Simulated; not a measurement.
## Charge state 0 of H_C in SiC (P6_3mc)

One charge state (0) of a hydrogen on a lattice site in SiC (P6_3mc), run in a cell of 108 host atoms with 1 C taken out and 1 H put in.

Main program and level: unnamed code; plane-wave PAW DFT, r2SCAN; relaxation and single points of a defect supercell.

### Step 1. The starting structure

The cell holds 108 atoms: 54 Si, 53 C and 1 H. Its edges and angles: a = 9.236 Å, b = 9.236 Å, c = 15.108 Å, α = 90.0°, β = 90.0°, γ = 120.0°. It derives from SiC (space group P6_3mc). Nearest the centre at fractional (0.556, 0.444, 0.542): H59 at 0.00 Å, Si89 at 1.89 Å, Si53 at 1.89 Å, Si101 at 1.89 Å, Si51 at 1.89 Å, C23 at 3.08 Å, C47 at 3.08 Å, C11 at 3.08 Å.

The host's dielectric constants go in as inputs: (7.09, 7.09, 7.35) for the electrons alone, (10.43, 10.43, 10.95) with the ions, computed on the host (DFPT, PBEsol, on the r2SCAN cell), and a cell off the functional's own equilibrium shifts the ionic part.

The cell's shortest repeat is 9.2 Å.

The run is spin-polarised, with the moment locked to 1 μB.

### Step 2. Geometry, r2SCAN

Random displacements of about 0.05 Å break the site symmetry at the start, so that the relaxation can reach a distorted minimum if there is one. Forces are taken at one point at (¼, ¼, ¼). The electron count is odd, so at least one spin is unpaired; this run locks the moment at 1 μB.

Input file q0_M1.relax/input.yaml:

```yaml
crystal:
  lattice:
    - [9.23599493, 0.0, 0.0]
    - [-4.61799746, 7.99860624, 0.0]
    - [0.0, 0.0, 15.1078644]
  atoms:
    - { symbol: Si, position: [0.11111111, 0.22222222, 0.8329854] }
    - { symbol: Si, position: [0.22222222, 0.11111111, 0.3329854] }
    - { symbol: Si, position: [0.22222222, 0.11111111, 0.66650102] }
[... 1 atom line left out ...]
    - { symbol: Si, position: [0.0, 0.0, 0.49972248] }
[... 3 atom lines left out ...]
    - { symbol: C, position: [0.11111111, 0.22222222, 0.70799668] }
[... 1 atom line left out ...]
    - { symbol: C, position: [0.22222222, 0.11111111, 0.54152848] }
[... 2 atom lines left out ...]
    - { symbol: Si, position: [0.22222222, 0.44444444, 0.3329854] }
    - { symbol: Si, position: [0.22222222, 0.44444444, 0.66650102] }
[... 1 atom line left out ...]
    - { symbol: Si, position: [0.0, 0.33333333, 0.49972248] }
[... 5 atom lines left out ...]
    - { symbol: C, position: [0.22222222, 0.44444444, 0.54152848] }
[... 5 atom lines left out ...]
    - { symbol: Si, position: [0.0, 0.66666667, 0.49972248] }
[... 2 atom lines left out ...]
    - { symbol: C, position: [0.0, 0.66666667, 0.37436694] }
[... 4 atom lines left out ...]
    - { symbol: Si, position: [0.44444444, 0.22222222, 0.8329854] }
    - { symbol: Si, position: [0.55555556, 0.11111111, 0.3329854] }
    - { symbol: Si, position: [0.55555556, 0.11111111, 0.66650102] }
[... 1 atom line left out ...]
    - { symbol: Si, position: [0.33333333, 0.0, 0.49972248] }
[... 2 atom lines left out ...]
    - { symbol: C, position: [0.33333333, 0.0, 0.37436694] }
    - { symbol: C, position: [0.44444444, 0.22222222, 0.70799668] }
[... 1 atom line left out ...]
    - { symbol: C, position: [0.55555556, 0.11111111, 0.54152848] }
[... 1 atom line left out ...]
    - { symbol: Si, position: [0.44444444, 0.55555556, 0.8329854] }
    - { symbol: Si, position: [0.55555556, 0.44444444, 0.3329854] }
    - { symbol: Si, position: [0.55555556, 0.44444444, 0.66650102] }
[... 1 atom line left out ...]
    - { symbol: Si, position: [0.33333333, 0.33333333, 0.49972248] }
[... 2 atom lines left out ...]
    - { symbol: C, position: [0.33333333, 0.33333333, 0.37436694] }
    - { symbol: C, position: [0.44444444, 0.55555556, 0.70799668] }
[... 1 atom line left out ...]
    - { symbol: H, position: [0.55555556, 0.44444444, 0.54152848] }
[... 2 atom lines left out ...]
    - { symbol: Si, position: [0.55555556, 0.77777778, 0.3329854] }
    - { symbol: Si, position: [0.55555556, 0.77777778, 0.66650102] }
[... 1 atom line left out ...]
    - { symbol: Si, position: [0.33333333, 0.66666667, 0.49972248] }
[... 2 atom lines left out ...]
    - { symbol: C, position: [0.33333333, 0.66666667, 0.37436694] }
[... 2 atom lines left out ...]
    - { symbol: C, position: [0.55555556, 0.77777778, 0.54152848] }
[... 5 atom lines left out ...]
    - { symbol: Si, position: [0.66666667, 0.0, 0.49972248] }
[... 3 atom lines left out ...]
    - { symbol: C, position: [0.77777778, 0.22222222, 0.70799668] }
[... 3 atom lines left out ...]
    - { symbol: Si, position: [0.77777778, 0.55555556, 0.8329854] }
    - { symbol: Si, position: [0.88888889, 0.44444444, 0.3329854] }
    - { symbol: Si, position: [0.88888889, 0.44444444, 0.66650102] }
[... 1 atom line left out ...]
    - { symbol: Si, position: [0.66666667, 0.33333333, 0.49972248] }
[... 2 atom lines left out ...]
    - { symbol: C, position: [0.66666667, 0.33333333, 0.37436694] }
    - { symbol: C, position: [0.77777778, 0.55555556, 0.70799668] }
[... 1 atom line left out ...]
    - { symbol: C, position: [0.88888889, 0.44444444, 0.54152848] }
[... 2 atom lines left out ...]
    - { symbol: Si, position: [0.88888889, 0.77777778, 0.3329854] }
    - { symbol: Si, position: [0.88888889, 0.77777778, 0.66650102] }
[... 1 atom line left out ...]
    - { symbol: Si, position: [0.66666667, 0.66666667, 0.49972248] }
[... 2 atom lines left out ...]
    - { symbol: C, position: [0.66666667, 0.66666667, 0.37436694] }
    - { symbol: C, position: [0.77777778, 0.88888889, 0.70799668] }
[... 1 atom line left out ...]
    - { symbol: C, position: [0.88888889, 0.77777778, 0.54152848] }
    - { symbol: C, position: [0.77777778, 0.88888889, 0.04152848] }
  host:
    repeats: [3, 3, 1]
    atoms:
      - { symbol: Si, position: [0.33333333, 0.66666667, 0.8329854] }
      - { symbol: Si, position: [0.66666667, 0.33333333, 0.3329854] }
      # ... 10 more atoms of the perfect host
basis:
  ecutwfc: 500
  xc_grid: 2
hamiltonian:
  xc: r2scan
  pseudopotentials: { kind: paw, paw: { folder: soft_1 } }
kpoints:
  mp_grid: { grid: [1, 1, 1], shift: [0.25, 0.25, 0.25] }
magnetization:
  spin_polarized: true
  initial_magnetization: 1
  spin_locking: { lock_magnetization: hard }
scf:
  occupations: { method: fixed }
  max_iter: 100
output:
  forces: true
  charged_corrections:
    epsilon: [7.09, 7.09, 7.35]
    static_epsilon: [10.43, 10.43, 10.95]
    defect_position: [0.555556, 0.444444, 0.541528]
relax:
  f_tol: 0.02
  max_steps: 80
  random_displacement: { amplitude: 0.05, seed: 4018 }
checkpoint:
  write: "../q0_M1.relax.run"
  compress: false
  write_wavefunctions: true
  write_every: 100000
```

Launch:

```sh
$ dft run input.yaml --threads 4 --pin off --max-ram 15073MiB --backend cpu --events-out ev --progress --plain --runs-dir out
```

Numbers of over 12 decimals in the logs are rounded to 6 here.

The program printed:

```text
[... repeated set-up lines and file paths are left out, and long positions are rounded to six places ...]
Warning: This run holds its total moment fixed (magnetization.spin_locking.lock_magnetization: hard) and mixes its density by anderson or broyden (scf.mixing.algorithm, typed or taken by auto). [...]
Engine: dft, aarch64-unknown-linux-gnu
Pseudopotentials: kind: paw
Pseudopotential: Si, paw, valence charge 4, recommended cutoff 500 eV (meta_gga), soft_1/Si.paw
Pseudopotential: C, paw, valence charge 4, recommended cutoff 500 eV (meta_gga), soft_1/C.paw
Pseudopotential: H, paw, valence charge 1, recommended cutoff 500 eV (meta_gga), soft_1/H.paw
Functional definition: r2SCAN
  parameter k0 = 0.174
  parameter k1 = 0.065
  parameter a1 = 4.9479
  exchange = r2scan_x(k0 = k0, k1 = k1, a1 = a1)
  correlation = r2scan_c
Crystal: 108 atoms, lattice volume = 1116.095 Å³
Basis set: ecut = 500 eV, 28399 PW (Γ), exchange–correlation on 144×144×240 points (8 copies of the dense FFT grid, shifted against one another)
Bands: 323, of which v1, the nominal top of the filled ones, is band 215 counted from 1 (214 counted from 0)
Symmetry: 1 space group operations
k-points: 1
Non-local potential: Si, projectors of the file, l = 0: 2, l = 1: 2, l = 2: 1
Non-local potential: C, projectors of the file, l = 0: 2, l = 1: 2, l = 2: 1
Non-local potential: H, projectors of the file, l = 0: 2, l = 1: 1
PAW form: soft (Blöchl's): semilocal exchange-correlation on the pseudo side does not see the compensation charge
PAW frozen core: Si, regenerated for the run's functional (the file was generated under x = pbe(κ = 0.804, μ = 0.219515), c = pbe(β = 0.066725))
PAW frozen core: C, regenerated for the run's functional (the file was generated under x = pbe(κ = 0.804, μ = 0.219515), c = pbe(β = 0.066725))
PAW one-centre angular grid: Si, 302 points (default); XC on 160 Gauss nodes
PAW one-centre angular grid: C, 302 points (default); XC on 219 of its mesh's 2255 points in the sphere
PAW one-centre angular grid: H, 302 points (default); XC on 160 Gauss nodes
Initial density: superposition of atomic densities (chi_scale 0.1, normalization cell)
Starting moments: Σ|m| = 1 μB on 108 of 108 sites
Initial wavefunctions: pseudopotential atomic-orbital guess
Functional: x = r2scan, c = r2scan; τ floored in thin density (d = 2e-4 eV/Å³)
SCF iter   1: F=—  HF=-47962.798160 eV  |F-HF|=—  |Δ(HF+E_count)|=         —  Δρ=7.17e-2 (↑7.13e-2 ↓7.17e-2)  dr2=2.85e2  dr2_τ=7.37e0  dr2_m=3.86e-2  M=1.000 μB ∫|m|=1.007 μB  β_m=1.20  ethr=3.10e-3  ⟨swp⟩=5.0  Hψ=2212  notcnv=0  defer=210
preconditioner: auto → Resta (q_TF=auto, 2.326 Å⁻¹)  ε∞=3.8  [insulator: Δε(μ)=0.185 eV  Ē_g=13.694 eV  n_scr=244 (ndim 8)  ℏωp=23.0 eV  f_vac=0.000  ε∞_Penn≈3.8]
spin=Collinear: Resta preconditioning applied to the charge; magnetization (m = ρ↑ − ρ↓) channel mixes plain (no charge-response kernel on spin).
SCF iter   2: F=—  HF=-47906.717812 eV  |F-HF|=—  |Δ(HF+E_count)|=    5.61e1  Δρ=4.14e-2 (↑4.14e-2 ↓4.13e-2)  dr2=9.20e1  dr2_τ=3.88e-1  dr2_m=5.44e-3  M=1.000 μB ∫|m|=1.217 μB  β_m=1.20  ethr=3.10e-3  ⟨swp⟩=3.0  Hψ=1107  notcnv=0  defer=212  κ⁻¹=1.0e0(r=1)
SCF iter   3: F=—  HF=-47889.772359 eV  |F-HF|=—  |Δ(HF+E_count)|=    1.69e1  Δρ=1.57e-2 (↑1.57e-2 ↓1.57e-2)  dr2=7.63e0  dr2_τ=3.46e-2  dr2_m=1.72e-2  M=1.000 μB ∫|m|=1.872 μB  β_m=1.20  ethr=3.10e-3  ⟨swp⟩=3.0  Hψ=1105  notcnv=0  defer=212  κ⁻¹=6.1e-2(r=2)
SCF iter   4: F=—  HF=-47890.641450 eV  |F-HF|=—  |Δ(HF+E_count)|=   8.69e-1  Δρ=1.04e-2 (↑1.04e-2 ↓1.04e-2)  dr2=2.84e0  dr2_τ=1.48e-2  dr2_m=1.85e-3  M=1.000 μB ∫|m|=2.208 μB  β_m=1.20  ethr=1.78e-3  ⟨swp⟩=3.0  Hψ=992  notcnv=0  defer=213  κ⁻¹=3.5e-3(r=3)
SCF iter   5: F=—  HF=-47891.044802 eV  |F-HF|=—  |Δ(HF+E_count)|=   4.03e-1  Δρ=1.62e-3 (↑1.60e-3 ↓1.62e-3)  dr2=6.22e-2  dr2_τ=1.12e-3  dr2_m=1.07e-2  M=1.000 μB ∫|m|=2.387 μB  β_m=1.20  ethr=6.61e-4  ⟨swp⟩=3.0  Hψ=773  notcnv=0  defer=212  κ⁻¹=2.4e-4(r=4)
SCF iter   6: F=—  HF=-47891.115758 eV  |F-HF|=—  |Δ(HF+E_count)|=   7.10e-2  Δρ=8.08e-4 (↑7.84e-4 ↓8.08e-4)  dr2=2.44e-2  dr2_τ=1.29e-4  dr2_m=1.86e-4  M=1.000 μB ∫|m|=2.247 μB  β_m=1.20  ethr=1.45e-5  ⟨swp⟩=5.0  Hψ=1208  notcnv=0  defer=213  κ⁻¹=1.0e-4(r=5)
SCF iter   7: F=—  HF=-47891.119704 eV  |F-HF|=—  |Δ(HF+E_count)|=   3.95e-3  Δρ=4.89e-4 (↑4.89e-4 ↓4.89e-4)  dr2=6.16e-3  dr2_τ=5.65e-5  dr2_m=3.22e-5  M=1.000 μB ∫|m|=2.231 μB  β_m=1.20  ethr=5.69e-6  ⟨swp⟩=3.0  Hψ=992  notcnv=0  defer=213  κ⁻¹=2.2e-5(r=6)
SCF iter   8: F=—  HF=-47891.121225 eV  |F-HF|=—  |Δ(HF+E_count)|=   1.52e-3  Δρ=2.23e-4 (↑2.23e-4 ↓2.10e-4)  dr2=1.43e-3  dr2_τ=6.75e-6  dr2_m=3.33e-5  M=1.000 μB ∫|m|=2.231 μB  β_m=1.20  ethr=1.44e-6  ⟨swp⟩=3.0  Hψ=774  notcnv=0  defer=213  κ⁻¹=2.7e-6(r=7)
SCF iter   9: F=—  HF=-47891.122040 eV  |F-HF|=—  |Δ(HF+E_count)|=   8.15e-4  Δρ=7.65e-5 (↑7.65e-5 ↓6.65e-5)  dr2=1.98e-4  dr2_τ=8.28e-7  dr2_m=9.25e-6  M=1.000 μB ∫|m|=2.238 μB  β_m=1.20  ethr=3.33e-7  ⟨swp⟩=3.0  Hψ=1200  notcnv=0  defer=213  κ⁻¹=7.5e-7(r=8)
SCF iter  10: F=—  HF=-47891.122176 eV  |F-HF|=—  |Δ(HF+E_count)|=   1.35e-4  Δρ=4.16e-5 (↑4.16e-5 ↓3.76e-5)  dr2=5.79e-5  dr2_τ=1.97e-7  dr2_m=3.82e-6  M=1.000 μB ∫|m|=2.240 μB  β_m=1.20  ethr=4.62e-8  ⟨swp⟩=3.0  Hψ=1195  notcnv=0  defer=213  κ⁻¹=2.8e-7(r=8)
SCF iter  11: F=—  HF=-47891.122231 eV  |F-HF|=—  |Δ(HF+E_count)|=   5.57e-5  Δρ=2.81e-5 (↑2.81e-5 ↓2.37e-5)  dr2=2.12e-5  dr2_τ=7.97e-8  dr2_m=2.16e-6  M=1.000 μB ∫|m|=2.240 μB  β_m=1.20  ethr=1.35e-8  ⟨swp⟩=3.0  Hψ=1196  notcnv=0  defer=213  κ⁻¹=1.2e-6(r=8)
SCF iter  12: F=—  HF=-47891.122277 eV  |F-HF|=—  |Δ(HF+E_count)|=   4.60e-5  Δρ=1.62e-5 (↑1.62e-5 ↓1.49e-5)  dr2=7.11e-6  dr2_τ=2.66e-8  dr2_m=1.01e-6  M=1.000 μB ∫|m|=2.241 μB  β_m=1.20  ethr=2.33e-9  ⟨swp⟩=6.0  Hψ=2241  notcnv=0  κ⁻¹=4.7e-7(r=8)
SCF iter  13: F=—  HF=-47891.122304 eV  |F-HF|=—  |Δ(HF+E_count)|=   2.65e-5  Δρ=1.04e-5 (↑1.04e-5 ↓9.18e-6)  dr2=2.29e-6  dr2_τ=1.25e-8  dr2_m=5.09e-7  M=1.000 μB ∫|m|=2.241 μB  β_m=1.20  ethr=1.66e-9  ⟨swp⟩=5.5  Hψ=2181  notcnv=0  κ⁻¹=2.2e-5(r=8)
SCF iter  14: F=—  HF=-47891.122316 eV  |F-HF|=—  |Δ(HF+E_count)|=   1.17e-5  Δρ=7.47e-6 (↑7.47e-6 ↓6.61e-6)  dr2=1.12e-6  dr2_τ=6.51e-9  dr2_m=2.70e-7  M=1.000 μB ∫|m|=2.241 μB  β_m=1.20  ethr=5.34e-10  ⟨swp⟩=5.0  Hψ=2159  notcnv=0  κ⁻¹=1.3e-5(r=8)
SCF iter  15: F=—  HF=-47891.122323 eV  |F-HF|=—  |Δ(HF+E_count)|=   6.99e-6  Δρ=5.19e-6 (↑5.19e-6 ↓4.53e-6)  dr2=5.54e-7  dr2_τ=2.94e-9  dr2_m=1.28e-7  M=1.000 μB ∫|m|=2.241 μB  β_m=1.20  ethr=2.62e-10  ⟨swp⟩=5.0  Hψ=2158  notcnv=0  κ⁻¹=1.8e-5(r=8)
[...]
relax step  13: F+E_penalty+E_count = -47895.54473306 eV  Δ(F+E_penalty+E_count) = -4.849e-3 eV  max|allowed force component| = 4.672e-2 eV/Å  Δτ_max = 0.0147 Å  (6 SCF iters, dr2 threshold 4.52e-6 eV, accepted)
SCF iter   1: F=—  HF=-47895.545796 eV  |F-HF|=—  |Δ(HF+E_count)|=         —  Δρ=1.29e-4 (↑1.24e-4 ↓1.29e-4)  dr2=9.33e-4  dr2_τ=1.55e-4  dr2_m=3.11e-6  M=1.000 μB ∫|m|=1.182 μB  β_m=1.20  ethr=1.50e-6  ⟨swp⟩=5.0  Hψ=1224  notcnv=0  defer=213
SCF iter   2: F=—  HF=-47895.545744 eV  |F-HF|=—  |Δ(HF+E_count)|=   5.22e-5  Δρ=9.36e-5 (↑9.29e-5 ↓9.36e-5)  dr2=4.52e-4  dr2_τ=3.61e-7  dr2_m=1.49e-7  M=1.000 μB ∫|m|=1.182 μB  β_m=1.20  ethr=2.17e-7  ⟨swp⟩=2.0  Hψ=985  notcnv=0  defer=213  κ⁻¹=1.0e0(r=1)
SCF iter   3: F=—  HF=-47895.545656 eV  |F-HF|=—  |Δ(HF+E_count)|=   8.80e-5  Δρ=4.38e-5 (↑4.38e-5 ↓4.33e-5)  dr2=7.82e-5  dr2_τ=1.31e-7  dr2_m=3.27e-8  M=1.000 μB ∫|m|=1.182 μB  β_m=1.20  ethr=1.05e-7  ⟨swp⟩=2.5  Hψ=803  notcnv=0  defer=204  κ⁻¹=2.3e-1(r=2)
SCF iter   4: F=—  HF=-47895.545180 eV  |F-HF|=—  |Δ(HF+E_count)|=   4.76e-4  Δρ=1.64e-5 (↑1.63e-5 ↓1.64e-5)  dr2=1.06e-5  dr2_τ=2.60e-8  dr2_m=1.39e-8  M=1.000 μB ∫|m|=1.182 μB  β_m=1.20  ethr=1.82e-8  ⟨swp⟩=2.0  Hψ=765  notcnv=0  defer=204  κ⁻¹=7.3e-3(r=3)
SCF iter   5: F=—  HF=-47895.545181 eV  |F-HF|=—  |Δ(HF+E_count)|=   6.57e-7  Δρ=5.43e-6 (↑5.43e-6 ↓5.19e-6)  dr2=7.71e-7  dr2_τ=4.38e-9  dr2_m=8.47e-9  M=1.000 μB ∫|m|=1.182 μB  β_m=1.20  ethr=2.47e-9  ⟨swp⟩=2.0  Hψ=765  notcnv=0  defer=204  κ⁻¹=3.4e-4(r=4)
SCF iter   6: F=—  HF=-47895.545181 eV  |F-HF|=—  |Δ(HF+E_count)|=   2.46e-7  Δρ=2.66e-6 (↑2.53e-6 ↓2.66e-6)  dr2=1.82e-7  dr2_τ=1.03e-9  dr2_m=1.82e-9  M=1.000 μB ∫|m|=1.182 μB  β_m=1.20  ethr=1.80e-10  ⟨swp⟩=2.0  Hψ=803  notcnv=0  defer=204  κ⁻¹=1.6e-4(r=5)
SCF iter   7: F=—  HF=-47895.545181 eV  |F-HF|=—  |Δ(HF+E_count)|=   8.20e-8  Δρ=8.22e-7 (↑8.22e-7 ↓7.92e-7)  dr2=2.02e-8  dr2_τ=1.19e-10  dr2_m=6.55e-10  M=1.000 μB ∫|m|=1.182 μB  β_m=1.20  ethr=2.33e-11  ⟨swp⟩=4.0  Hψ=1832  notcnv=0  κ⁻¹=4.2e-5(r=6)
SCF iter   8: F=-47895.545181 eV  HF=-47895.545181 eV  |F-HF|=1.94e-9  |Δ(HF+E_count)|=   1.24e-8  Δρ=3.72e-7 (↑3.60e-7 ↓3.72e-7)  dr2=4.37e-9  dr2_τ=2.38e-11  dr2_m=4.86e-11  M=1.000 μB ∫|m|=1.182 μB  ethr=4.70e-12  ⟨swp⟩=4.0  Hψ=1408  notcnv=0
SCF 14 converged in 8 iterations: F = -47895.545181 eV  dr2 = 4.37e-9
relax step  14: F+E_penalty+E_count = -47895.54518110 eV  Δ(F+E_penalty+E_count) = -4.480e-4 eV  max|allowed force component| = 1.196e-2 eV/Å  Δτ_max = 0.0038 Å  (8 SCF iters, accepted)
NSCF: frozen V_eff on 1 k-points
the band table was solved once a step of the walk had ended and its energy, with any forces and stress, was formed, with the checks that follow a solve (3419 applications of the Hamiltonian). They found nothing against the state; [...]
iter 1 solved again at ethr=1.02e-12 eV; its pass at ethr=3.10e-3 eV (dr2=4.37e-9 eV) is discarded
SCF iter   1: F=—  HF=-47895.545181 eV  |F-HF|=—  |Δ(HF+E_count)|=         —  Δρ=3.71e-7 (↑3.60e-7 ↓3.71e-7)  dr2=4.36e-9  dr2_τ=2.38e-11  dr2_m=4.85e-11  M=1.000 μB ∫|m|=1.182 μB  β_m=1.20  ethr=1.02e-12  ⟨swp⟩=3.0  Hψ=2368  notcnv=0
SCF iter   2: F=-47895.545181 eV  HF=-47895.545181 eV  |F-HF|=1.46e-9  |Δ(HF+E_count)|=   1.16e-9  Δρ=2.67e-7 (↑2.67e-7 ↓2.67e-7)  dr2=2.25e-9  dr2_τ=1.13e-11  dr2_m=2.62e-12  M=1.000 μB ∫|m|=1.182 μB  ethr=1.02e-12  ⟨swp⟩=2.0  Hψ=977  notcnv=0
SCF 15 converged in 2 iterations: F = -47895.545181 eV  dr2 = 2.25e-9
NSCF: frozen V_eff on 1 k-points
the band table was solved once a step of the walk had ended and its energy, with any forces and stress, was formed, with the checks that follow a solve (2094 applications of the Hamiltonian). They found nothing against the state; [...]
SCF converged after 2 iterations
Stability not checked: this state was not tested for a lower state beside it, because the mixer in use, unlike msr1, does not test its closes by its own steps (another_mixer; see scf.mixing.algorithm and scf.lower_state_search)
Magnetization: 1.0000 μB (215.0000 up, 214.0000 down)
Absolute magnetization: 1.1855 μB (∫|ρ↑−ρ↓|, with the PAW one-centre terms)
Spin contamination: 0.0087 ħ² per cell (⟨S²⟩ above its minimum at these occupations)
Per-site moments (μB) at R_I (Å): [(-4.32954854554076e-5, 0.776919), (0.000994356, 0.773069), (0.000350771, 0.775078), [... 105 left out ...]
Free energy (F): -47895.545181 eV
Harris-Foulkes:  -47895.545181 eV  (|F-HF|=1.46e-9)
Internal energy: -47895.545181 eV  (E = F + TS)
E sigma→0 (E₀):  -47895.545181 eV
Fermi energy:    10.482933 (↑ 10.482933, ↓ 9.675383) eV
--- Per-component energies (eV) ---
  E_band       = 1339.048992
  E_kinetic    = 7130.769133
  E_local      = -5151.174347  (includes V_loc(G=0)·N_el)
  E_nonlocal   = 2357.731735
  E_hartree    = 1757.048506
  E_xc         = -5438.354320
  E_vxc        = -6308.402965  (∫ρ·V_xc dr)
  E_paw        = -33372.961353  (= ΣΔE_a)
  E_vpaw       = -497.278569  (= ΣTr[D̂ρ^β])
  E_aug_tail   = 0.000723  (compensation charges beyond the density's cutoff)
  E_vtau       = 293.306249  (kinetic-family band-sum trace: ∫τ·v_τ [+ j·A + Jᵃ·Aᵃ] dr)
  E_ewald      = -15173.164855
  E_core_change = -5.440403  (= ΣΔE_core)
  E_smearing   = -0.000000  (= −TS)
  E_closure    = 0.000000  (closes the sum)
  Σ components = -47895.545181   (vs F -47895.545181, Δ=0.00e0)
--- Forces (eV/Å), atoms counted from 1 ---
  atom   1  Si    -0.00281912     0.00019594    -0.00165023
  atom   2  Si    -0.00577301    -0.00138056    -0.00231723
  [... 8 atoms left out ...]
  atom  11  C      0.00209721    -0.00122970    -0.00094897
  [... 11 atoms left out ...]
  atom  23  C      0.00002675    -0.00028316    -0.00756870
  [... 23 atoms left out ...]
  atom  47  C     -0.00131670     0.00436673    -0.00657733
  [... 3 atoms left out ...]
  atom  51  Si    -0.00311965    -0.00329274    -0.00371875
  [... 1 atom left out ...]
  atom  53  Si     0.00113355    -0.00322127     0.00830286
  [... 5 atoms left out ...]
  atom  59  H      0.00246491    -0.00126109    -0.00880150
  [... 11 atoms left out ...]
  atom  71  C     -0.00106906     0.00153263    -0.01115681
  [... 17 atoms left out ...]
  atom  89  Si    -0.01145788    -0.01190550     0.00889491
  [... 11 atoms left out ...]
  atom 101  Si     0.00435066     0.00213546     0.00182258
  [... 5 atoms left out ...]
  atom 107  C      0.00030613     0.00167053    -0.00515177
  [... 1 atom left out ...]
  max |Σ_I F_I| component: 5.71e-2 eV/Å
--- Band table (eV) ---
  k-point 0 ↑: bands = ["-6.4848", "-6.2109", "-6.0195", "-5.9691", [... 315 left out ...] "18.0372", "18.0760", "18.0862", "18.1255"]
  k-point 0 ↓: bands = ["-6.4757", "-6.2004", "-6.0126", "-5.9593", [... 315 left out ...] "18.0492", "18.0858", "18.1088", "18.1417"]
--- Relaxed structure (14 steps of the walk, 14 accepted, 0 SCFs on fresh bases) ---
  F+E_penalty+E_count = -47895.54518110 eV   max|allowed force component| = 1.196e-2 eV/Å
  atoms:
    - { symbol: Si, position: [0.113505, 0.220329, 0.832682] }
    - { symbol: Si, position: [0.220135, 0.111170, 0.331964] }
    [... 8 atoms left out ...]
    - { symbol: C, position: [0.222126, 0.112275, 0.541344] }
    [... 11 atoms left out ...]
    - { symbol: C, position: [0.218248, 0.445151, 0.540911] }
    [... 23 atoms left out ...]
    - { symbol: C, position: [0.554476, 0.108911, 0.543699] }
    [... 3 atoms left out ...]
    - { symbol: Si, position: [0.568812, 0.431936, 0.660948] }
    [... 1 atom left out ...]
    - { symbol: Si, position: [0.320476, 0.330506, 0.495487] }
    [... 5 atoms left out ...]
    - { symbol: H, position: [0.507953, 0.491836, 0.505025] }
    [... 11 atoms left out ...]
    - { symbol: C, position: [0.555276, 0.782143, 0.540975] }
    [... 17 atoms left out ...]
    - { symbol: Si, position: [0.663370, 0.337301, 0.513824] }
    [... 11 atoms left out ...]
    - { symbol: Si, position: [0.669929, 0.679780, 0.495710] }
    [... 5 atoms left out ...]
    - { symbol: C, position: [0.888330, 0.778471, 0.541416] }
    [... 1 atom left out ...]
```

The job ended after 14 min (4 threads of Arm Neoverse V2, shared host; peak memory 5.2 GiB).

(Part 1 of 2 ends here.)

[Logs are printed without paths, hosts, clocks, repeated set-up lines and the standing remarks that a program may print on its own settings, such as how far it seeks lower states.]

[Hosts, paths, dates, database ids (printed as entryN), source tags and the programs' standing remarks are cut or masked in the printed files.]

[A defect's name tells the site on which it was built; relaxed atoms can leave that site.]

[For some hosts the program warned that the k-mesh of the response run may be too coarse for force constants and the static dielectric constant; such warnings are not shown here.]
